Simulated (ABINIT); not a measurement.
# RbH (Fm-3m): G0W0 in ABINIT against the k mesh

Wanted: the cheapest k mesh that holds the gap of RbH (Fm-3m).

Main program and level: ABINIT 10.8.3; LDA and many-body steps on it, plane waves.

The database entry behind the starting cell differs from later determinations by our own check (0.1 to 0.3 % short, probably kX units), so it need not match the best structure at ambient conditions.

## 1. The structure

It takes space group Fm-3m (No. 225, cubic). Conventional cell: a = 6.037 Å, b = 6.037 Å, c = 6.037 Å, α = 90.00°, β = 90.00°, γ = 90.00°. Rb has 6 H at 3.02 Å nearest. Nearest to H lie 6 Rb at 3.02 Å. Farther neighbours are not listed.

The cell and positions come from the Crystallography Open Database and are kept as given unless a step says otherwise.

## 2. Empty states on the mesh, 4×4×4 mesh, 137 bands

This step: ABINIT 10.8.3; DFT, LDA, plane waves, norm-conserving pseudopotentials.

The sums over transitions need many empty states on a uniform mesh; this step solves for them.

run.abi

```
acell 3*1.0 Angstrom
rprim 
  0.000000000000 3.018500000000 3.018500000000
  3.018500000000 0.000000000000 3.018500000000
  3.018500000000 3.018500000000 0.000000000000
ntypat 2
znucl 37 1
natom 2
typat 1 2
xred 
  0.000000000000 0.000000000000 0.000000000000
  0.500000000000 0.500000000000 0.500000000000
pp_dirpath "pseudos"
pseudos "Rb.upf, H.upf"
ecut 31
ngkpt 4 4 4
nshiftk 1
shiftk 0 0 0
kptopt 1
chksymbreak 0
irdden 1
istwfk *1
nband 137
prtvol 0
optdriver 6
gwr_task "HDIAGO"
paral_kgb 0
occopt 1
indata_prefix "in"
outdata_prefix "out"
tmpdata_prefix "tmp"
```

Launch:

```bash
OMP_NUM_THREADS=1 mpirun -n 4 abinit run.abi > log
```

Numbers of over 12 decimals in the logs are rounded to 6 here.

Output:

```text
.Version 10.8.3 of ABINIT. v10.8.2 released Aug 2026.

 Symmetries : space group Fm -3 m (#225); Bravais cF (face-center cubic)
[... echo of the input left out ...]
== DATASET  1 ==================================================================
-   mpi_nproc: 4, omp_nthreads: 1 (-1 if OMP is not activated)

--- !DatasetInfo
iteration_state: {dtset: 1, }
dimensions: {natom: 2, nkpt: 8, mband: 137, nsppol: 1, nspinor: 1, nspden: 1, mpw: 3119, }
cutoff_energies: {ecut:  31.0, pawecutdg:  -1.0, }
[...]
Direct band gap semiconductor
 Fundamental gap:     2.536 (eV)
   VBM:    -0.550 (eV) at k: [ 5.0000E-01,  0.0000E+00,  0.0000E+00]
   CBM:     1.985 (eV) at k: [ 5.0000E-01,  0.0000E+00,  0.0000E+00]
 Direct gap:         2.536 (eV) at k: [ 5.0000E-01,  0.0000E+00,  0.0000E+00]

== END DATASET(S) ==============================================================
================================================================================

 -outvars: echo values of variables after computation  --------
           etotal      0.0000000000E+00
            nband         137
             nkpt           8
          spgroup         225
 [... the other variables as echoed above ...]

 Calculation completed.
```

Run time: 42 s. Hardware: 4 MPI ranks of Arm Neoverse V2, shared host; peak memory 2.3 GiB; 2.8 min of CPU time.

Numbers from this step:

```
gap                                                           : 2.536 eV
k of the valence top                                          : 0.5, 0, 0
k of the conduction bottom                                    : 0.5, 0, 0
least direct gap                                              : 2.536 eV
k points computed                                             : 8
lowest point of the top converged band, above the valence top : 92.3685 eV
```

On this mesh the gap is 2.536 eV.

The density comes from a self-consistent run that is not shown.

## 3. Empty states on the mesh, 2×2×2 mesh, 40 bands

Edit run.abi of step 2 so:

```diff
@@ -15,3 +15,3 @@
 ecut 31
-ngkpt 4 4 4
+ngkpt 2 2 2
 nshiftk 1
@@ -20,10 +20,10 @@
 chksymbreak 0
+iscf -2
 irdden 1
 istwfk *1
-nband 137
+nband 40
+nbdbuf 4
+tolwfr 1e-09
+nstep 60
 prtvol 0
-optdriver 6
-gwr_task "HDIAGO"
-paral_kgb 0
-occopt 1
 indata_prefix "in"
```

Output:

```text
.Version 10.8.3 of ABINIT. v10.8.2 released Aug 2026.

 Symmetries : space group Fm -3 m (#225); Bravais cF (face-center cubic)
[... echo of the input left out ...]
== DATASET  1 ==================================================================
-   mpi_nproc: 4, omp_nthreads: 1 (-1 if OMP is not activated)
-    --> not optimal distribution: autoparal keyword recommended in input file <--

--- !DatasetInfo
iteration_state: {dtset: 1, }
dimensions: {natom: 2, nkpt: 3, mband: 40, nsppol: 1, nspinor: 1, nspden: 1, mpw: 3119, }
cutoff_energies: {ecut:  31.0, pawecutdg:  -1.0, }
[...]
0.96993    0.96993    0.96993    1.14950    1.18429    1.18429    1.18829    1.18829
   1.18829    1.29011    1.29011    1.29011    1.35779    1.36816    1.36816    1.36816
 prteigrs : prtvol=0 or 1, do not print more k-points.

== END DATASET(S) ==============================================================
================================================================================

 -outvars: echo values of variables after computation  --------
            nband          40
             nkpt           3
          spgroup         225
 [... the other variables as echoed above ...]

 Calculation completed.
```

It took 4.1 s on 4 MPI ranks; peak memory 0.26 GiB.

This step gave:

```yaml
gap: 2.536 eV
k_of_the_valence_top: 0.5, 0, 0
k_of_the_conduction_bottom: 0.5, 0, 0
least_direct_gap: 2.536 eV
k_points_computed: 3
lowest_point_of_the_top_converged_band_above_the_valence_top: 33.56 eV
```

On this mesh the gap is 2.536 eV.

## 4. Empty states on the mesh, 6×6×6 mesh, 40 bands

Edit run.abi of step 3 so:

```diff
@@ -15,3 +15,3 @@
 ecut 31
-ngkpt 2 2 2
+ngkpt 6 6 6
 nshiftk 1
```

Output:

```text
.Version 10.8.3 of ABINIT. v10.8.2 released Aug 2026.

 Symmetries : space group Fm -3 m (#225); Bravais cF (face-center cubic)
[... echo of the input left out ...]
== DATASET  1 ==================================================================
-   mpi_nproc: 4, omp_nthreads: 1 (-1 if OMP is not activated)

--- !DatasetInfo
iteration_state: {dtset: 1, }
dimensions: {natom: 2, nkpt: 16, mband: 40, nsppol: 1, nspinor: 1, nspden: 1, mpw: 3119, }
cutoff_energies: {ecut:  31.0, pawecutdg:  -1.0, }
[...]
0.96993    0.96993    0.96993    1.14950    1.18429    1.18429    1.18829    1.18829
   1.18829    1.29011    1.29011    1.29011    1.35779    1.36816    1.36816    1.36816
 prteigrs : prtvol=0 or 1, do not print more k-points.

== END DATASET(S) ==============================================================
================================================================================

 -outvars: echo values of variables after computation  --------
            nband          40
             nkpt          16
          spgroup         225
 [... the other variables as echoed above ...]

 Calculation completed.
```

Run time: 11 s. Hardware: 4 MPI ranks; peak memory 0.29 GiB; 42 s of CPU time.

This step gave:

| Property | Result |
| --- | --- |
| gap | 2.536 eV |
| k of the valence top | 0.5, 0, 0 |
| k of the conduction bottom | 0.5, 0, 0 |
| least direct gap | 2.536 eV |
| k points computed | 16 |
| lowest point of the top converged band, above the valence top | 33.56 eV |

On this mesh the gap is 2.536 eV.

## 5. Screening, 2×2×2 mesh, 36 bands, screening to 106.1 eV

The RPA dielectric matrix is built and inverted for each q.

This step: RPA screening on LDA, plane waves, norm-conserving pseudopotentials.

Edit run.abi of step 4 so:

```diff
@@ -15,3 +15,3 @@
 ecut 31
-ngkpt 6 6 6
+ngkpt 2 2 2
 nshiftk 1
@@ -20,10 +20,11 @@
 chksymbreak 0
-iscf -2
-irdden 1
 istwfk *1
-nband 40
-nbdbuf 4
-tolwfr 1e-09
-nstep 60
-prtvol 0
+occopt 1
+irdwfk 1
+optdriver 3
+nband 36
+ecuteps 3.9
+inclvkb 2
+awtr 1
+symchi 1
 indata_prefix "in"
```

Output:

```text
.Version 10.8.3 of ABINIT. v10.8.2 released Aug 2026.

 Symmetries : space group Fm -3 m (#225); Bravais cF (face-center cubic)
[... echo of the input left out ...]
== DATASET  1 ==================================================================
-   mpi_nproc: 4, omp_nthreads: 1 (-1 if OMP is not activated)

--- !DatasetInfo
iteration_state: {dtset: 1, }
dimensions: {natom: 2, nkpt: 3, mband: 36, nsppol: 1, nspinor: 1, nspden: 1, mpw: 3119, }
cutoff_energies: {ecut:  31.0, pawecutdg:  -1.0, }
electrons: {nelect:   1.00000000E+01, charge:   0.00000000E+00, occopt:   1.00000000E+00, tsmear:   1.00000000E-02, }

 SCREENING: Calculation of the susceptibility and dielectric matrices

 Based on a program developped by R.W. Godby, V. Olevano, G. Onida, and L. Reining.
 Incorporated in ABINIT by V. Olevano, G.-M. Rignanese, and M. Torrent.
.Using double precision arithmetic ; gwpc =  8

[... cell and pseudopotentials left out ...]
--------------------------------------------------------------------------------

 ==== K-mesh for the wavefunctions ====
 Number of points in the irreducible wedge :     3
[... list of points left out ...]
 Together with 48 symmetry operations and time-reversal symmetry
 yields     8 points in the full Brillouin Zone.

 ==== Q-mesh for the screening function ====
 Number of points in the irreducible wedge :     3
[... list of points left out ...]
 Together with 48 symmetry operations and time-reversal symmetry
 yields     8 points in the full Brillouin Zone.

 setmesh: FFT mesh size selected  =    27x   27x   27
          total number of points  =        19683

 vcoul_init : cutoff-mode = AUXILIARY_FUNCTION
 q-points for optical limit:   1
     1)      0.000010    0.000020    0.000030

- screening: taking advantage of time-reversal symmetry
- Maximum band index for partially occupied states nbvw = 5
- Remaining bands to be divided among processors   nbcw = 31
- Number of bands treated by each node ~7

 Number of electrons calculated from density =   10.0000; Expected =   10.0000
 average of density, n =  0.026940
 r_s =    2.0694
 omega_plasma =   15.8327 [eV]

 calculating chi0 at frequencies [eV] :
  1    0.000000E+00    0.000000E+00
  2    0.000000E+00    1.583272E+01

--------------------------------------------------------------------------------
  q-point number  1        q = ( 0.000000, 0.000000, 0.000000) [r.l.u.]
--------------------------------------------------------------------------------
[... chi0 elements left out ...]
 For q-point:  0.000010 0.000020 0.000030
  dielectric constant =   4.9514
  dielectric constant without local fields =   5.6419

  Average fulfillment of the sum rule on Im[epsilon] for q-point    1 :     63.30  [%]
[... wings left out ...]
  q-point number  2        q = ( 0.500000, 0.000000, 0.000000) [r.l.u.]
--------------------------------------------------------------------------------
[... chi0 elements left out ...]
  Average fulfillment of the sum rule on Im[epsilon] for q-point    2 :     76.97  [%]

 [... 1 further q-points ...]
```

Wall time 1.9 s (4 MPI ranks); peak memory 0.1 GiB; 7.3 s of CPU time.

This step gave:

| Quantity | Value |
| --- | --- |
| ε∞ with local fields, on this mesh, along the program's q direction | 4.951 |
| the same without local fields | 5.642 |
| plasma frequency | 15.83 eV |
| plane waves in the screening matrix | 137 |

Local fields lower ε∞ by 12 %. On a Γ-centred mesh this coarse the value itself is usually too large, while a short band sum pulls it down.

## 6. 2×2×2

This step: G0W0 on LDA, plane waves, norm-conserving pseudopotentials.

Edit run.abi of step 5 so:

```diff
@@ -23,8 +23,17 @@
 irdwfk 1
-optdriver 3
+optdriver 4
 nband 36
+gwcalctyp 0
+ecutsigx 31
+symsigma 1
+nkptgw 2
+kptgw 
+  0.5000000000 0.0000000000 0.0000000000
+  0.0000000000 0.0000000000 0.0000000000
+bdgw 
+  3 8
+  2 9
 ecuteps 3.9
-inclvkb 2
-awtr 1
-symchi 1
+irdscr 1
+ppmodel 1
 indata_prefix "in"
```

Output:

```text
.Version 10.8.3 of ABINIT. v10.8.2 released Aug 2026.

 Symmetries : space group Fm -3 m (#225); Bravais cF (face-center cubic)
[... echo of the input left out ...]
== DATASET  1 ==================================================================
-   mpi_nproc: 4, omp_nthreads: 1 (-1 if OMP is not activated)

--- !DatasetInfo
iteration_state: {dtset: 1, }
dimensions: {natom: 2, nkpt: 3, mband: 36, nsppol: 1, nspinor: 1, nspden: 1, mpw: 3119, }
cutoff_energies: {ecut:  31.0, pawecutdg:  -1.0, }
electrons: {nelect:   1.00000000E+01, charge:   0.00000000E+00, occopt:   1.00000000E+00, tsmear:   1.00000000E-02, }

 SIGMA: Calculation of the GW corrections

 Based on a program developped by R.W. Godby, V. Olevano, G. Onida, and L. Reining.
 Incorporated in ABINIT by V. Olevano, G.-M. Rignanese, and M. Torrent.
.Using double precision arithmetic ; gwpc =  8

[... cell and pseudopotentials left out ...]
--------------------------------------------------------------------------------

 ==== K-mesh for the wavefunctions ====
 Number of points in the irreducible wedge :     3
[... list of points left out ...]
 Together with 48 symmetry operations and time-reversal symmetry
 yields     8 points in the full Brillouin Zone.

 ==== Q-mesh for screening function ====
 Number of points in the irreducible wedge :     3
[... list of points left out ...]
 Together with 48 symmetry operations and time-reversal symmetry
 yields     8 points in the full Brillouin Zone.

 vcoul_init : cutoff-mode = AUXILIARY_FUNCTION
 q-points for optical limit:   1
     1)      0.000010    0.000020    0.000030
 setmesh: FFT mesh size selected  =    45x   45x   45
          total number of points  =        91125

 Number of electrons calculated from density =   10.0000; Expected =   10.0000
 average of density, n =  0.026940
 r_s =    2.0694
 omega_plasma =   15.8327 [eV]

 === KS Band Gaps ===
  >>>> For spin  1
   Minimum direct gap =   2.5356 [eV], located at k-point      :   0.5000  0.0000  0.0000
   Fundamental gap    =   2.5356 [eV], Top of valence bands at :   0.5000  0.0000  0.0000
                                       Bottom of conduction at :   0.5000  0.0000  0.0000
 SIGMA fundamental parameters:
 PLASMON POLE MODEL  1
 number of plane-waves for SigmaX                 3119
 number of plane-waves for SigmaC and W            137
 number of plane-waves for wavefunctions          3119
 number of bands                                    36
 number of independent spin polarizations            1
 number of spinorial components                      1
 number of k-points in IBZ                           3
 number of q-points in IBZ                           3
 number of symmetry operations                      48
 number of k-points in BZ                            8
 number of q-points in BZ                            8
 number of frequencies for dSigma/dE                 9
 frequency step for dSigma/dE [eV]                0.25
 number of omega for Sigma on real axis              0
 max omega for Sigma on real axis  [eV]           0.00
 zcut for avoiding poles [eV]                     0.10

 EPSILON^-1 parameters (SCR file):
 dimension of the eps^-1 matrix on file            137
 dimension of the eps^-1 matrix used               137
 number of plane-waves for wavefunctions          3119
 number of bands                                    36
 number of q-points in IBZ                           3
 number of frequencies                               2
 number of real frequencies                          1
 number of imag frequencies                          1

 matrix elements of self-energy operator (all in [eV])

 Perturbative Calculation

--- !SelfEnergy_ee
iteration_state: {dtset: 1, }
kpoint     : [   0.500,    0.000,    0.000, ]
spin       : 1
KS_gap     :    2.536
QP_gap     :    4.367
Delta_QP_KS:    1.831
data: !SigmaeeData |
     Band     E0 <VxcDFT>   SigX SigC(E0)      Z dSigC/dE  Sig(E)    E-E0       E
        3 -10.629 -15.142 -20.212   3.341   0.770  -0.299 -16.474  -1.331 -11.961
        4 -10.629 -15.142 -20.212   3.341   0.770  -0.299 -16.474  -1.331 -11.961
        5  -0.550 -10.113 -13.171   1.996   0.770  -0.298 -10.930  -0.818  -1.368
        6   1.985  -6.817  -2.515  -3.057   0.814  -0.228  -5.804   1.013   2.998
        7   5.472  -8.388  -3.422  -3.097   0.810  -0.235  -6.875   1.513   6.985
        8   5.472  -8.388  -3.422  -3.097   0.810  -0.235  -6.875   1.513   6.985

--- !SelfEnergy_ee
iteration_state: {dtset: 1, }
kpoint     : [   0.000,    0.000,    0.000, ]
spin       : 1
KS_gap     :    8.543
QP_gap     :   10.331
Delta_QP_KS:    1.788
data: !SigmaeeData |
     Band     E0 <VxcDFT>   SigX SigC(E0)      Z dSigC/dE  Sig(E)    E-E0       E
[...]
7   6.044  -8.434  -3.233  -3.261   0.805  -0.243  -6.872   1.562   7.605
        8   6.044  -8.434  -3.233  -3.261   0.805  -0.243  -6.872   1.562   7.605
        9   6.044  -8.434  -3.233  -3.261   0.805  -0.243  -6.872   1.562   7.605

== END DATASET(S) ==============================================================
================================================================================

 -outvars: echo values of variables after computation  --------
           etotal      0.0000000000E+00
            nband          36
             nkpt           3
          spgroup         225
 [... the other variables as echoed above ...]

 Calculation completed.
```

It took 2.4 s on 4 MPI ranks; peak memory 0.14 GiB.

Numbers from this step:

```yaml
g0w0_gap_on_the_points_computed: 4.366 eV
starting_gap_on_the_mesh: 2.536 eV
k_of_the_valence_top: 0.5, 0, 0
k_of_the_conduction_bottom: 0.5, 0, 0
z_at_the_valence_top: 0.77
z_at_the_conduction_bottom: 0.814
least_direct_g0w0_gap_on_the_computed_points: 4.366 eV
```

## 7. Screening, 4×4×4 mesh, 36 bands, screening to 106.1 eV

This step: RPA screening on LDA, plane waves, norm-conserving pseudopotentials.

Edit run.abi of step 6 so:

```diff
@@ -15,3 +15,3 @@
 ecut 31
-ngkpt 2 2 2
+ngkpt 4 4 4
 nshiftk 1
@@ -23,17 +23,8 @@
 irdwfk 1
-optdriver 4
+optdriver 3
 nband 36
-gwcalctyp 0
-ecutsigx 31
-symsigma 1
-nkptgw 2
-kptgw 
-  0.5000000000 0.0000000000 0.0000000000
-  0.0000000000 0.0000000000 0.0000000000
-bdgw 
-  3 8
-  2 9
 ecuteps 3.9
-irdscr 1
-ppmodel 1
+inclvkb 2
+awtr 1
+symchi 1
 indata_prefix "in"
```

Output:

```text
.Version 10.8.3 of ABINIT. v10.8.2 released Aug 2026.

 Symmetries : space group Fm -3 m (#225); Bravais cF (face-center cubic)
[... echo of the input left out ...]
== DATASET  1 ==================================================================
-   mpi_nproc: 4, omp_nthreads: 1 (-1 if OMP is not activated)

--- !DatasetInfo
iteration_state: {dtset: 1, }
dimensions: {natom: 2, nkpt: 8, mband: 36, nsppol: 1, nspinor: 1, nspden: 1, mpw: 3119, }
cutoff_energies: {ecut:  31.0, pawecutdg:  -1.0, }
electrons: {nelect:   1.00000000E+01, charge:   0.00000000E+00, occopt:   1.00000000E+00, tsmear:   1.00000000E-02, }

 SCREENING: Calculation of the susceptibility and dielectric matrices

 Based on a program developped by R.W. Godby, V. Olevano, G. Onida, and L. Reining.
 Incorporated in ABINIT by V. Olevano, G.-M. Rignanese, and M. Torrent.
.Using double precision arithmetic ; gwpc =  8

[... cell and pseudopotentials left out ...]
--------------------------------------------------------------------------------

 ==== K-mesh for the wavefunctions ====
 Number of points in the irreducible wedge :     8
[... list of points left out ...]
 Together with 48 symmetry operations and time-reversal symmetry
 yields    64 points in the full Brillouin Zone.

 ==== Q-mesh for the screening function ====
 Number of points in the irreducible wedge :     8
[... list of points left out ...]
 Together with 48 symmetry operations and time-reversal symmetry
 yields    64 points in the full Brillouin Zone.

 setmesh: FFT mesh size selected  =    27x   27x   27
          total number of points  =        19683

 vcoul_init : cutoff-mode = AUXILIARY_FUNCTION
 q-points for optical limit:   1
     1)      0.000010    0.000020    0.000030

- screening: taking advantage of time-reversal symmetry
- Maximum band index for partially occupied states nbvw = 5
- Remaining bands to be divided among processors   nbcw = 31
- Number of bands treated by each node ~7

 Number of electrons calculated from density =   10.0000; Expected =   10.0000
 average of density, n =  0.026940
 r_s =    2.0694
 omega_plasma =   15.8327 [eV]

 calculating chi0 at frequencies [eV] :
  1    0.000000E+00    0.000000E+00
  2    0.000000E+00    1.583272E+01

--------------------------------------------------------------------------------
  q-point number  1        q = ( 0.000000, 0.000000, 0.000000) [r.l.u.]
--------------------------------------------------------------------------------
[... chi0 elements left out ...]
 For q-point:  0.000010 0.000020 0.000030
  dielectric constant =   2.8983
  dielectric constant without local fields =   3.3165

  Average fulfillment of the sum rule on Im[epsilon] for q-point    1 :     63.65  [%]
[... wings left out ...]
  q-point number  2        q = ( 0.250000, 0.000000, 0.000000) [r.l.u.]
--------------------------------------------------------------------------------
[... chi0 elements left out ...]
  Average fulfillment of the sum rule on Im[epsilon] for q-point    2 :     84.75  [%]

 [... 6 further q-points ...]
```

Run time: 4 s. Hardware: 4 MPI ranks; peak memory 0.47 GiB; 16 s of CPU time.

Numbers from this step:

```yaml
eps_infinity_with_local_fields_on_this_mesh_along_the_program_s_q_direction: 2.898
the_same_without_local_fields: 3.317
plasma_frequency: 15.83 eV
plane_waves_in_the_screening_matrix: 137
```

(Continued in part 2 of 2.)

[Paths, hosts, dates, memory and timing lines, banners, echoed tables and standing remarks are left out of the program output.]

[Logs are printed without paths, hosts, clocks, repeated set-up lines and the standing remarks that a program may print on its own settings, such as how far it seeks lower states.]

[Runs of the session that timed out or met a known fault of the program may be left out.]

[Hosts, paths, dates, database ids (printed as entryN), source tags and the programs' standing remarks are cut or masked in the printed files.]

[G0W0 gaps are taken among the corrected bands and points alone; a level outside them can change the order at an edge.]

[Where the unnamed code stands beside ABINIT at settings called matched, ABINIT's density can come from a denser mesh and the files from another edition; pairs whose starting gaps differed by over 0.03 eV were left out, so agreement reads better than it is.]
